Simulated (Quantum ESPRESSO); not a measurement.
# Strain and the band edges of NaHO, part 2 of 3

What does a small strain do to the gap and valleys of NaHO? The cell was relaxed beforehand at this level; its volume lies 5.7 % under that of the starting entry.

Quantum ESPRESSO 7.5; DFT PBEsol, scalar-relativistic, plane waves, GBRV ultrasoft pseudopotentials.

So far. Step 2 (Ground state): At this level the gap is 3.36 eV on the k-mesh of the self-consistent run, which can miss the band edges. Step 3 (Effective masses): The refined gap is 3.357 eV, within a few meV of the value on the ground-state mesh.

## Step 8: Ground state of the strained cell: along x, +1 %

A stretch along x gives the potentials and stresses for that axis.

The cell differs from the one that the last finished run ended in (a 3.250 → 3.294 Å, b 3.250 → 3.294 Å, c 3.250 → 3.283 Å, γ 69.8 → 70.3°).

relax.in reads:

```
&CONTROL
  calculation   = 'relax'
  prefix        = 'x'
  outdir        = './tmp'
  pseudo_dir    = './pseudo'
  tprnfor       = .true.
  tstress       = .true.
  forc_conv_thr = 1.5d-04
  etot_conv_thr = 1.0d-06
  nstep         = 40
/
&SYSTEM
  ibrav       = 0
  nat         = 3
  ntyp        = 3
  ecutwfc     = 45.0
  ecutrho     = 270.0
  occupations = 'fixed'
  nbnd        = 10
/
&ELECTRONS
  conv_thr         = 1.0d-10
  mixing_beta      = 0.7
  electron_maxstep = 100
/
&IONS
/
ATOMIC_SPECIES
 Na     22.9898  Na.upf
 H       1.0080  H.upf
 O      15.9990  O.upf
CELL_PARAMETERS angstrom
     1.897371578    1.084601972    2.464247079
    -1.897371578    1.084601972    2.464247079
     0.000000000   -2.169203944    2.464247079
ATOMIC_POSITIONS crystal
 Na     0.017085972   0.017085972   0.017085972
 H      0.614552942   0.614552942   0.614552942
 O      0.481566086   0.481566086   0.481566086
K_POINTS automatic
 6 6 6 0 0 0
```

Started as:

```bash
> OMP_NUM_THREADS=1 mpirun -n 4 pw.x -nk 4 -in relax.in > relax.out
```

Log:

```text
[banner, memory and clock lines left out]
Program PWSCF v.7.5

     Message from routine setup:
     using ibrav=0 with symmetry is DISCOURAGED, use correct ibrav instead

     G-vector sticks info

     bravais-lattice index     =            0
     lattice parameter (alat)  =       6.2243  a.u.
     unit-cell volume          =     205.3312 (a.u.)^3
     number of atoms/cell      =            3
     number of atomic types    =            3
     number of electrons       =        16.00
[...]
bfgs converged in  16 scf cycles and  15 bfgs steps
     (criteria: energy <  1.0E-06 Ry, force <  1.5E-04 Ry/Bohr)

     End of BFGS Geometry Optimization

     Final energy             =    -128.6785953457 Ry

     File ./tmp/x.bfgs deleted, as requested
Begin final coordinates

ATOMIC_POSITIONS (crystal)
[...]
H                0.6117390375        0.6117390375        0.6180856434
O                0.4831078234        0.4831078234        0.4765020298
End final coordinates

     XML data file, charge density, pseudopotentials, collected wavefunctions
[key lines of the parts left out:]
!    total energy              =    -128.67859535 Ry
convergence has been achieved in   6 iterations
```

Elapsed: 17 s, on 4 MPI ranks of AMD EPYC 9R45 (Zen 5), shared host; peak memory 0.13 GiB; 67 s of CPU time.

Relaxation path:

```
step  energy less that of the first step (eV)  largest force (eV/Å)
   1                                   0.0000                0.0313
   2                                   0.0000                0.0332
   3                                  -0.0001                0.0352
   4                                  -0.0001                0.0348
   5                                  -0.0002                0.0321
   6                                  -0.0003                0.0269
   7                                  -0.0004                0.0191
   8                                  -0.0004                0.0101
   9                                  -0.0005                0.0062
  10                                  -0.0005                0.0058
  11                                  -0.0005                0.0066
  12                                  -0.0005                0.0092
  13                                  -0.0005                0.0110
  14                                  -0.0005                0.0105
  15                                  -0.0005                0.0073
  16                                  -0.0005                0.0039
```

The atoms that moved most (Å):

```
atom     dx      dy      dz  length
  O3  0.000   0.014  -0.005   0.015
  H2  0.000  -0.014  -0.005   0.015
 Na1  0.000  -0.001   0.010   0.010
```

Final coordinates:

```
CELL_PARAMETERS angstrom
1.89737 1.08460 2.46425
-1.89737 1.08460 2.46425
0.00000 -2.16920 2.46425
ATOMIC_POSITIONS crystal
Na 0.01836 0.01836 0.01862
H 0.61174 0.61174 0.61809
O 0.48311 0.48311 0.47650
```

From the first step to the last the energy fell by 0.000 eV, and the largest move was 0.015 Å (O3).

## Step 9: Strained cell: along x, +1 %

bands.in reads:

```
&CONTROL
  verbosity = 'high'
  calculation   = 'bands'
  prefix        = 'x'
  outdir        = './tmp'
  pseudo_dir    = './pseudo'
/
&SYSTEM
  nbnd = 15
  ibrav       = 0
  nat         = 3
  ntyp        = 3
  ecutwfc     = 45.0
  ecutrho     = 270.0
  occupations = 'fixed'
/
&ELECTRONS
  diago_full_acc = .true.
  diago_thr_init = 1.0d-9
  conv_thr         = 1.0d-10
  mixing_beta      = 0.7
  electron_maxstep = 100
/
ATOMIC_SPECIES
 Na     22.9898  Na.upf
 H       1.0080  H.upf
 O      15.9990  O.upf
CELL_PARAMETERS angstrom
     1.897371578    1.084601972    2.464247079
    -1.897371578    1.084601972    2.464247079
     0.000000000   -2.169203944    2.464247079
ATOMIC_POSITIONS crystal
 Na     0.018358139   0.018358139   0.018617327
 H      0.611739038   0.611739038   0.618085643
 O      0.483107823   0.483107823   0.476502030
K_POINTS crystal
 2
   0.000000000  0.000000000  0.000000000 1
   0.000000000  0.000000000  0.000000000 1
```

Started as:

```bash
> OMP_NUM_THREADS=1 mpirun -n 4 pw.x -nk 4 -in bands.in > bands.out
```

Log:

```text
[banner, memory and clock lines left out]
Program PWSCF v.7.5

     Atomic positions and unit cell read from directory:
     ./tmp/x.save/

     Message from routine setup:
     using ibrav=0 with symmetry is DISCOURAGED, use correct ibrav instead

     Message from routine divide_et_impera:
     suboptimal parallelization: some nodes have no k-points

     G-vector sticks info

     bravais-lattice index     =            0
     lattice parameter (alat)  =       6.2243  a.u.
     unit-cell volume          =     205.3312 (a.u.)^3
     number of atoms/cell      =            3
[...]
Band Structure Calculation
     Davidson diagonalization with overlap

     Computing kpt #:     1  of     1 on this pool

     ethr =  1.00E-09,  avg # of iterations = 21.0

     End of band structure calculation

          k = 0.0000 0.0000 0.0000 (  1067 PWs)   bands (ev):

   -46.9925 -19.0627 -19.0602 -19.0487 -15.2269  -1.3920   1.8334   1.8473
     5.1594  14.8928  14.9370  15.4457  19.4053  20.3117  20.5030

          k = 0.0000 0.0000 0.0000 (  1067 PWs)   bands (ev):

   -46.9925 -19.0627 -19.0602 -19.0487 -15.2269  -1.3920   1.8334   1.8473
     5.1594  14.8928  14.9370  15.4457  19.4053  20.3117  20.5030

     XML data file, pseudopotentials, collected wavefunctions
```

Wall time 1.4 s (4 MPI ranks); peak memory 0.13 GiB; 4.4 s of CPU time.

From the highest filled level of the list; bands 1 to 8 are filled. Levels at the listed points:

```
k1  k2  k3  band 6 (eV)  band 7 (eV)  band 8 (eV)  band 9 (eV)  band 10 (eV)  band 11 (eV)
 0   0   0       -3.239      -0.0139            0        3.312         13.05         13.09
 0   0   0       -3.239      -0.0139            0        3.312         13.05         13.09
```

## Step 10: Ground state of the strained cell: along x, -1 %

The opposite sign, so that central differences cancel the even orders.

The cell differs from the one that the last finished run ended in (a 3.294 → 3.272 Å, b 3.294 → 3.272 Å, γ 70.3 → 69.3°).

relax.in: that of step 8 with these lines changed.

```diff
@@ -32,4 +32,4 @@
 CELL_PARAMETERS angstrom
-     1.897371578    1.084601972    2.464247079
-    -1.897371578    1.084601972    2.464247079
+     1.859799864    1.084601972    2.464247079
+    -1.859799864    1.084601972    2.464247079
      0.000000000   -2.169203944    2.464247079
```

Started as:

```bash
> OMP_NUM_THREADS=1 mpirun -n 4 pw.x -nk 4 -in relax.in > relax.out
```

Log:

```text
[banner, memory and clock lines left out]
Program PWSCF v.7.5

     Message from routine setup:
     using ibrav=0 with symmetry is DISCOURAGED, use correct ibrav instead

     G-vector sticks info

     bravais-lattice index     =            0
     lattice parameter (alat)  =       6.1837  a.u.
     unit-cell volume          =     201.2652 (a.u.)^3
     number of atoms/cell      =            3
     number of atomic types    =            3
     number of electrons       =        16.00
[...]
bfgs converged in  11 scf cycles and  10 bfgs steps
     (criteria: energy <  1.0E-06 Ry, force <  1.5E-04 Ry/Bohr)

     End of BFGS Geometry Optimization

     Final energy             =    -128.6785540201 Ry

     File ./tmp/x.bfgs deleted, as requested
Begin final coordinates

ATOMIC_POSITIONS (crystal)
[...]
H                0.6172253431        0.6172253431        0.6105083057
O                0.4799856259        0.4799856259        0.4862651290
End final coordinates

     XML data file, charge density, pseudopotentials, collected wavefunctions
[key lines of the parts left out:]
!    total energy              =    -128.67855402 Ry
convergence has been achieved in   5 iterations
```

The job ended after 12 s (4 MPI ranks; peak memory 0.13 GiB).

Relaxation path:

```
step  energy less that of the first step (eV)  largest force (eV/Å)
   1                                   0.0000                0.0334
   2                                   0.0000                0.0348
   3                                  -0.0001                0.0371
   4                                  -0.0001                0.0364
   5                                  -0.0002                0.0327
   6                                  -0.0003                0.0251
   7                                  -0.0004                0.0121
   8                                  -0.0005                0.0067
   9                                  -0.0005                0.0049
  10                                  -0.0005                0.0046
  11                                  -0.0005                0.0043
```

The atoms that moved most (Å):

```
atom     dx      dy      dz  length
  H2  0.000   0.015   0.003   0.015
  O3  0.000  -0.014   0.004   0.014
 Na1  0.000  -0.001  -0.007   0.007
```

Final coordinates:

```xyz
3
Lattice="1.8598 1.0846 2.4642 -1.8598 1.0846 2.4642 0.0000 -2.1692 2.4642" Properties=species:S:1:pos:R:3 pbc="T T T"
Na    0.0000   -0.0009    0.1193
H     0.0000    0.0146    4.5464
O     0.0000   -0.0136    3.5639
```

First to last step the energy falls by 0.000 eV; the largest move, 0.015 Å, is that of H2.

## Step 11: Strained cell: along x, -1 %

bands.in: that of step 9 with these lines changed.

```diff
@@ -28,9 +28,9 @@
 CELL_PARAMETERS angstrom
-     1.897371578    1.084601972    2.464247079
-    -1.897371578    1.084601972    2.464247079
+     1.859799864    1.084601972    2.464247079
+    -1.859799864    1.084601972    2.464247079
      0.000000000   -2.169203944    2.464247079
 ATOMIC_POSITIONS crystal
- Na     0.018358139   0.018358139   0.018617327
- H      0.611739038   0.611739038   0.618085643
- O      0.483107823   0.483107823   0.476502030
+ Na     0.015994031   0.015994031   0.016431565
+ H      0.617225343   0.617225343   0.610508306
+ O      0.479985626   0.479985626   0.486265129
 K_POINTS crystal
```

Started as:

```bash
> OMP_NUM_THREADS=1 mpirun -n 4 pw.x -nk 4 -in bands.in > bands.out
```

Log:

```text
[banner, memory and clock lines left out]
Program PWSCF v.7.5

     Atomic positions and unit cell read from directory:
     ./tmp/x.save/

     Message from routine setup:
     using ibrav=0 with symmetry is DISCOURAGED, use correct ibrav instead

     Message from routine divide_et_impera:
     suboptimal parallelization: some nodes have no k-points

     G-vector sticks info

     bravais-lattice index     =            0
     lattice parameter (alat)  =       6.1837  a.u.
     unit-cell volume          =     201.2652 (a.u.)^3
     number of atoms/cell      =            3
[...]
Band Structure Calculation
     Davidson diagonalization with overlap

     Computing kpt #:     1  of     1 on this pool

     ethr =  1.00E-09,  avg # of iterations = 20.0

     End of band structure calculation

          k = 0.0000 0.0000 0.0000 (  1035 PWs)   bands (ev):

   -46.8093 -18.8822 -18.8787 -18.8602 -15.1357  -1.2566   1.9715   1.9872
     5.3758  15.1037  15.2460  15.5965  19.6598  20.6721  20.8614

          k = 0.0000 0.0000 0.0000 (  1035 PWs)   bands (ev):

   -46.8093 -18.8822 -18.8787 -18.8602 -15.1357  -1.2566   1.9715   1.9872
     5.3758  15.1037  15.2460  15.5965  19.6598  20.6721  20.8614

     XML data file, pseudopotentials, collected wavefunctions
```

Elapsed: 1.4 s, on 4 MPI ranks; peak memory 0.13 GiB; 4.3 s of CPU time.

From the highest filled level of the list; bands 1 to 8 are filled. Levels at the listed points:

```
k1  k2  k3  band 6 (eV)  band 7 (eV)  band 8 (eV)  band 9 (eV)  band 10 (eV)  band 11 (eV)
 0   0   0       -3.244      -0.0156            0        3.389         13.12         13.26
 0   0   0       -3.244      -0.0156            0        3.389         13.12         13.26
```

## Step 12: Ground state of the strained cell: along z, +1 %

A stretch along z gives the potentials and stresses for that axis.

The cell differs from the one that the last finished run ended in (a 3.272 → 3.302 Å, b 3.272 → 3.302 Å, c 3.283 → 3.302 Å, α 69.7 → 69.4°, β 69.7 → 69.4°).

relax.in: that of step 10 with these lines changed.

```diff
@@ -32,5 +32,5 @@
 CELL_PARAMETERS angstrom
-     1.859799864    1.084601972    2.464247079
-    -1.859799864    1.084601972    2.464247079
-     0.000000000   -2.169203944    2.464247079
+     1.878585721    1.084601972    2.488889550
+    -1.878585721    1.084601972    2.488889550
+     0.000000000   -2.169203944    2.488889550
 ATOMIC_POSITIONS crystal
```

Started as:

```bash
> OMP_NUM_THREADS=1 mpirun -n 4 pw.x -nk 4 -in relax.in > relax.out
```

Log:

```text
[banner, memory and clock lines left out]
Program PWSCF v.7.5

     Message from routine setup:
     using ibrav=0 with symmetry is DISCOURAGED, use correct ibrav instead

     G-vector sticks info

     bravais-lattice index     =            0
     lattice parameter (alat)  =       6.2390  a.u.
     unit-cell volume          =     205.3312 (a.u.)^3
     number of atoms/cell      =            3
     number of atomic types    =            3
     number of electrons       =        16.00
[...]
bfgs converged in  13 scf cycles and  12 bfgs steps
     (criteria: energy <  1.0E-06 Ry, force <  1.5E-04 Ry/Bohr)

     End of BFGS Geometry Optimization

     Final energy             =    -128.6785878976 Ry

     File ./tmp/x.bfgs deleted, as requested
Begin final coordinates

ATOMIC_POSITIONS (crystal)
[...]
H                0.6133779246        0.6133779246        0.6133779246
O                0.4817115217        0.4817115217        0.4817115217
End final coordinates

     XML data file, charge density, pseudopotentials, collected wavefunctions
[key lines of the parts left out:]
!    total energy              =    -128.67858790 Ry
convergence has been achieved in   5 iterations
```

The job ended after 8.9 s (4 MPI ranks; peak memory 0.13 GiB; 34 s of CPU time).

The relaxation ends 0.8 meV an atom lower, with a largest force of 0.0012 eV/Å.

## Step 13: Strained cell: along z, +1 %

bands.in: that of step 11 with these lines changed.

```diff
@@ -28,9 +28,9 @@
 CELL_PARAMETERS angstrom
-     1.859799864    1.084601972    2.464247079
-    -1.859799864    1.084601972    2.464247079
-     0.000000000   -2.169203944    2.464247079
+     1.878585721    1.084601972    2.488889550
+    -1.878585721    1.084601972    2.488889550
+     0.000000000   -2.169203944    2.488889550
 ATOMIC_POSITIONS crystal
- Na     0.015994031   0.015994031   0.016431565
- H      0.617225343   0.617225343   0.610508306
- O      0.479985626   0.479985626   0.486265129
+ Na     0.018115554   0.018115554   0.018115554
+ H      0.613377925   0.613377925   0.613377925
+ O      0.481711522   0.481711522   0.481711522
 K_POINTS crystal
```

Started as:

```bash
> OMP_NUM_THREADS=1 mpirun -n 4 pw.x -nk 4 -in bands.in > bands.out
```

Log:

```text
[banner, memory and clock lines left out]
Program PWSCF v.7.5

     Atomic positions and unit cell read from directory:
     ./tmp/x.save/

     Message from routine setup:
     using ibrav=0 with symmetry is DISCOURAGED, use correct ibrav instead

     Message from routine divide_et_impera:
     suboptimal parallelization: some nodes have no k-points

     G-vector sticks info

     bravais-lattice index     =            0
     lattice parameter (alat)  =       6.2390  a.u.
     unit-cell volume          =     205.3312 (a.u.)^3
     number of atoms/cell      =            3
[...]
Band Structure Calculation
     Davidson diagonalization with overlap

     Computing kpt #:     1  of     1 on this pool

     ethr =  1.00E-09,  avg # of iterations = 23.0

     End of band structure calculation

          k = 0.0000 0.0000 0.0000 (  1049 PWs)   bands (ev):

   -46.9842 -19.0553 -19.0553 -19.0389 -15.2369  -1.4144   1.8346   1.8346
     5.1644  15.0105  15.0105  15.2708  19.3365  20.3915  20.3915

          k = 0.0000 0.0000 0.0000 (  1049 PWs)   bands (ev):

   -46.9842 -19.0553 -19.0553 -19.0389 -15.2369  -1.4144   1.8346   1.8346
     5.1644  15.0105  15.0105  15.2708  19.3365  20.3915  20.3915

     XML data file, pseudopotentials, collected wavefunctions
```

The job ended after 1.4 s (4 MPI ranks; peak memory 0.13 GiB).

From the highest filled level of the list; bands 1 to 8 are filled. Levels at the listed points:

```
k1  k2  k3  band 6 (eV)  band 7 (eV)  band 8 (eV)  band 9 (eV)  band 10 (eV)  band 11 (eV)
 0   0   0       -3.249            0            0         3.33         13.18         13.18
 0   0   0       -3.249            0            0         3.33         13.18         13.18
```

## Step 14: Ground state of the strained cell: along z, -1 %

The same strain reversed: the difference of the two runs gives the linear term.

The cell differs from the one that the last finished run ended in (a 3.302 → 3.265 Å, b 3.302 → 3.265 Å, c 3.302 → 3.265 Å, α 69.4 → 70.3°, β 69.4 → 70.3°, γ 69.4 → 70.3°).

relax.in: that of step 12 with these lines changed.

```diff
@@ -32,5 +32,5 @@
 CELL_PARAMETERS angstrom
-     1.878585721    1.084601972    2.488889550
-    -1.878585721    1.084601972    2.488889550
-     0.000000000   -2.169203944    2.488889550
+     1.878585721    1.084601972    2.439604608
+    -1.878585721    1.084601972    2.439604608
+     0.000000000   -2.169203944    2.439604608
 ATOMIC_POSITIONS crystal
```

Started as:

```bash
> OMP_NUM_THREADS=1 mpirun -n 4 pw.x -nk 4 -in relax.in > relax.out
```

Log:

```text
[banner, memory and clock lines left out]
Program PWSCF v.7.5

     Message from routine setup:
     using ibrav=0 with symmetry is DISCOURAGED, use correct ibrav instead

     G-vector sticks info

     bravais-lattice index     =            0
     lattice parameter (alat)  =       6.1691  a.u.
     unit-cell volume          =     201.2652 (a.u.)^3
     number of atoms/cell      =            3
     number of atomic types    =            3
     number of electrons       =        16.00
[...]
bfgs converged in  13 scf cycles and  11 bfgs steps
     (criteria: energy <  1.0E-06 Ry, force <  1.5E-04 Ry/Bohr)

     End of BFGS Geometry Optimization

     Final energy             =    -128.6785457882 Ry

     File ./tmp/x.bfgs deleted, as requested
Begin final coordinates

ATOMIC_POSITIONS (crystal)
[...]
H                0.6157018186        0.6157018186        0.6157018186
O                0.4813751106        0.4813751106        0.4813751106
End final coordinates

     XML data file, charge density, pseudopotentials, collected wavefunctions
[key lines of the parts left out:]
!    total energy              =    -128.67854579 Ry
convergence has been achieved in   5 iterations
```

Wall time 9.2 s (4 MPI ranks); peak memory 0.13 GiB.

The relaxation ends 0.8 meV an atom lower, with a largest force of 0.0032 eV/Å.

(Continued in part 3 of 3.)

[Launcher and loader lines and one remark on files are left out of these logs.]

[Logs are printed without paths, hosts, clocks, repeated set-up lines and the standing remarks that a program may print on its own settings, such as how far it seeks lower states.]

[Hosts, paths, dates, database ids (printed as entryN), source tags and the programs' standing remarks are cut or masked in the printed files.]
